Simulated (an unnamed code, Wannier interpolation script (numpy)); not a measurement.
# Cs: Hall response at cheaper and tighter settings, part 2 of 2

Cheaper and tighter settings are run for Cs. Which results move, and what do they cost?

unnamed code; PBE, plane waves, spinors with spin–orbit coupling; Wannier interpolation.

So far. Step 8 (The state with spin–orbit coupling, the unnamed code): Against the run before, the free energy moves by 29 meV an atom.

## (9) Wannier functions

Level of this step: PBE plane-wave DFT on spinors with spin-orbit coupling, PAW potentials; Wannier functions (unnamed code).

The Wannier step is made anew for this run.

Trial orbitals: Cs 6s and Cs 6p (8 spinor functions). The windows are counted from the Fermi energy of the run before: outer to 23.0 eV above it, frozen to 2.0 eV.

The input, input.yaml:

```yaml
crystal:
  lattice:
    - [0.0, 3.94833574, 3.94833574]
    - [3.94833574, 0.0, 3.94833574]
    - [3.94833574, 3.94833574, 0.0]
  atoms:
    - { symbol: Cs, position: [0.0, 0.0, 0.0] }
kpoints:
  mp_grid: { grid: [6, 6, 6] }
scf:
  occupations: { method: fermi_dirac, width: 0.05 }
  n_extra_bands: 9
  max_iter: 120
hamiltonian:
  xc: pbe
magnetization:
  noncollinear: true
  spin_orbit: true
checkpoint:
  read: ck
output:
  wannier:
    kmesh: [4, 4, 4]
    projections: [{ species: Cs, l: s, shell: 6 }, { species: Cs, l: p, shell: 6 }]
    seedname: w
    disentanglement: { window: [0.19, 24.92], frozen_window: [0.19, 3.89] }
```

Command:

```
$ dft run input.yaml --threads 2 --pin off --max-ram 5120MiB --backend cpu --events-out ev --progress --plain --runs-dir out
```

Numbers of over 12 decimals in the logs are rounded to 6 here.

The program printed:

```text
[...]
Crystal: 1 atoms, lattice volume = 123.104 Å³
Basis set: ecut = 420 eV, 2421 PW (Γ)
Bands: 18, of which v1, the nominal top of the filled ones, is band 9 counted from 1 (8 counted from 0)
Symmetry: 48 space group operations + 48 with time reversal
[...]
k-points: 16 of 216
Projection manifold: j_resolved (fully-relativistic pseudo-atomic orbitals)
[...]
k-point 0: bands = [... 5 lower, -8.1915, -8.1915, -8.1915, 0.3368, 0.3368, 4.3415, 4.3415, 4.3415, ... 5 higher]
  k-point 1: bands = [... 5 lower, -8.2140, -8.1957, -8.1957, 0.6028, 0.6028, 3.9028, 3.9028, 4.4252, ... 5 higher]
  k-point 2: bands = [... 5 lower, -8.2576, -8.2042, -8.2042, 1.3006, 1.3006, 3.1890, 3.1890, 4.3155, ... 5 higher]
  k-point 15: bands = [... 5 lower, -8.2760, -8.2451, -8.2451, 2.5606, 2.5606, 3.0549, 3.0549, 3.1945, ... 5 higher]
[key lines of the parts left out:]
SCF converged after 2 iterations
Magnetization: |M| = 0.0000 μB,  M = (+0.0000, +0.0000, +0.0000) μB
Free energy (F): -5675.012921 eV
Fermi energy:    1.921026 eV
```

Wall time 53 s (2 threads of Arm Neoverse V1, shared host); peak memory 1 GiB; 1.7 min of CPU time.

The run warns that some states missed the solver's threshold; the test on the path below shows whether that reached the model.

The run wrote the overlaps, projections and energies for the next step.

## (10) Sums over the zone

The script again builds its own model from the overlaps and sums it.

The input, berry.in:

```
seed = w
model = projections
fermi_energy = 1.92103
temperature = 100
threads = 2
electrons = 1
meshes = 20 20 20  44 44 44  68 68 68
reduce_mesh = true
outer_window = 0.19 24.21
frozen_window = 0.19 3.81
subspace_iterations = 15
spread_steps = 150
start = atomic
broadening = 0.05
bands_file = bands.tsv
path = 0 0 0  0.5 0 0.5  0.625 0.25 0.625  0.375 0.375 0.75  0 0 0  0.5 0.5 0.5
check_window = 1.5
```

Command:

```
$ python berry.py berry.in
```

The program printed:

```text
Wannier interpolation of Berry-phase quantities

 bands 100, functions 8, k-points 64 (4 4 4), neighbours 8
 states in the outer window: 78 to 90; frozen: 2 to 6
 subspace: Omega_I = 40.0402 A^2 after 15 iterations; least singular value of the projections 8.45e-13; spread descent 150 steps; share on the trial orbitals 0.6399
 total spread 64.5998 A^2
   n      centre (A)                     spread (A^2)
   1    2.1320    1.8992   -0.5871    10.0185
   2    2.0067    0.3361    2.4346     8.9214
   3   -1.5926   -0.4916   -2.2081     7.8715
   4    0.2834    1.7153   -2.3126     6.6369
   5   -1.6839    2.1309    0.4404     6.8398
   6   -2.3624   -1.3139    0.9137     6.9930
[...]
sums are averaged over 96 operations of the point group (48 with time reversal)
 Fermi level of the model for 1 electrons at 100 K: 1.9597 eV (+39 meV from the typed one)

 bands on the path within 1.5 eV of the Fermi level: miss against the run's own, r.m.s. 104.2 meV, largest 432 meV (626 levels)
 model ready after 5 s

 anomalous Hall conductivity at the Fermi level (S/cm)
   mesh            T = 0: yz          zx          xy    |  T: yz          zx          xy       seconds   points summed
   20   20   20          0.0         0.0         0.0  |         0.0         0.0         0.0       0.7      8000
   44   44   44          0.0         0.0         0.0  |         0.0         0.0         0.0       0.4      3584
   68   68   68          0.0         0.0         0.0  |         0.0         0.0         0.0       0.9     10560
 mesh 20 20 20: spin Hall z:xy x:yz y:zx      18.9      18.9      18.9; orbital      18.0      18.0      18.0; Nernst   0.000   0.000   0.000
 mesh 44 44 44: spin Hall z:xy x:yz y:zx      37.6      37.6      37.6; orbital       7.8       7.8       7.8; Nernst   0.000   0.000   0.000
 mesh 68 68 68: spin Hall z:xy x:yz y:zx      47.7      47.7      47.7; orbital       8.8       8.8       8.8; Nernst   0.000   0.000   0.000
 largest part removed by the averaging on the shifted mesh 20 20 20 (noise of model and mesh): ahc 27, shc 111, ohc 25

 at the Fermi level, T = 100 K: states below 0.998, density of states 1.236 /eV a cell
[...]
plasma energies xx yy zz (eV):    2.942    2.942    2.942
[...]
spin Hall conductivity ((hbar/e) S/cm); rows current, columns field
   x         0.0        0.0        0.0
             0.0        0.0       47.7
             0.0      -47.7        0.0
   y         0.0        0.0      -47.7
             0.0        0.0        0.0
            47.7        0.0        0.0
   z         0.0       47.7        0.0
           -47.7        0.0        0.0
             0.0        0.0        0.0
 orbital (atom-centred) Hall conductivity ((hbar/e) S/cm); rows current, columns field
   x         0.0        0.0        0.0
             0.0        0.0        8.8
             0.0       -8.8        0.0
   y         0.0        0.0       -8.8
             0.0        0.0        0.0
             8.8        0.0        0.0
   z         0.0        8.8        0.0
            -8.8        0.0        0.0
             0.0        0.0        0.0
[...]
done after 7 s
```

Run time: 7.1 s. Hardware: 2 threads; peak memory 0.42 GiB; 8.7 s of CPU time.

The model misses the run's bands near the Fermi energy by more than 50 meV r.m.s. or 400 meV, so its sums are not taken as properties.

Numbers from this step:

- least singular value of the projections: 8.45e-13
- miss along the path near the Fermi energy, r.m.s.: 0.1042 eV
- miss along the path near the Fermi energy, largest: 0.4325 eV

## (11) Results

```yaml
comparison: none obtained
```

What this shows: Fewer than two runs gave values that stand (420 eV, SCF 4×4×4, Wannier 3×3×3: the model missed its limits, 420 eV, SCF 5×5×5, Wannier 3×3×3: the model missed its limits and 420 eV, SCF 6×6×6, Wannier 4×4×4: the model missed its limits), so the series gives no comparison.

[Logs and program files are shortened in this print: banners, set-up blocks, solver, clock and traceback lines can be left out without a mark of their own.]

[Logs are printed without paths, hosts, clocks, repeated set-up lines and the standing remarks that a program may print on its own settings, such as how far it seeks lower states.]

[Hosts, paths, dates, database ids (printed as entryN), source tags and the programs' standing remarks are cut or masked in the printed files.]

[Where a cell is said to come from a database of computed structures, the database is the Materials Project.]

[Lattice constants of own cells that a recipe calls measured were typed without a cited source.]
